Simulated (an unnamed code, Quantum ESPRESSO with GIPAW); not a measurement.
# C_Q, η_Q and the second-order shift of 23Na in NaCSN

A plane-wave PAW calculation (PBEsol, the unnamed code) gives this electric field gradient, in 10²¹ V/m² and Cartesian axes, at one Na site of NaCSN (atom 5; NaN3S3; site symmetry m):

```
     -0.3360        0.0000       -0.1369
      0.0000       -0.0551        0.0000
     -0.1369        0.0000        0.3911
```

23Na has spin 3/2, Q = 0.104 barn and |γ|/2π = 11.2688 MHz/T. The cell is the Pnma form of a database entry, atoms relaxed, static and at 0 K. The PAW files were made for PBE.

**Task.** Find C_Q, η_Q and ν_Q, and the shift and width of the central transition under fast MAS at 9.4 T and 16.4 T.

1. The tensor is symmetric and traceless. Its eigenvalues, ordered by size, are V_xx = -0.0551, V_yy = -0.3609 and V_zz = 0.4160.

2. η_Q = (V_xx − V_yy)/V_zz = 0.735.

3. C_Q = eQV_zz/h. One unit of 10²¹ V/m² with one barn gives 24.18 MHz, so C_Q = 24.18 × 0.104 × 0.4160 = 1.046 MHz. A spectrum shows its size, not its sign.

4. ν_Q = 3C_Q/[2I(2I−1)] = 0.523 MHz in size, and P_Q = |C_Q|√(1 + η²/3) = 1.136 MHz.

5. The resonances lie at ν0 = 105.93 and 184.81 MHz, so ν_Q/ν0 is 0.005 at most and second order holds. The centre of gravity moves by δ_Q = −(3/40)(P_Q/ν0)² F × 10⁶ ppm, with F = [I(I+1) − 3/4]/[I²(2I−1)²] = 0.3333: -2.88 ppm at 9.4 T and -0.945 ppm at 16.4 T.

6. Summing the second-order term over orientations gives a full width of 6.58 ppm (0.70 kHz) and 2.16 ppm (0.40 kHz). In ppm both fall as 1/B²: (9.4/16.4)² = 0.329. The spinning rate must pass the static width for this shape to show cleanly.

Cost of the run (unnamed code, SCF and fields at the nuclei, PBEsol, NaCSN, 16 atoms, k-mesh 2×5×3, cutoff 420 eV): 4.2 s of wall time on 4 threads of Arm Neoverse V1, shared host.

[Banner, clock, file and message-heading lines were taken out of the pw.x and gipaw.x logs.]

[Logs are printed without paths, hosts, clocks, repeated set-up lines and the standing remarks that a program may print on its own settings, such as how far it seeks lower states.]

[Hosts, paths, dates, database ids (printed as entryN), source tags and the programs' standing remarks are cut or masked in the printed files.]

[This study's Quantum ESPRESSO runs used a patched development version (8.0dev).]
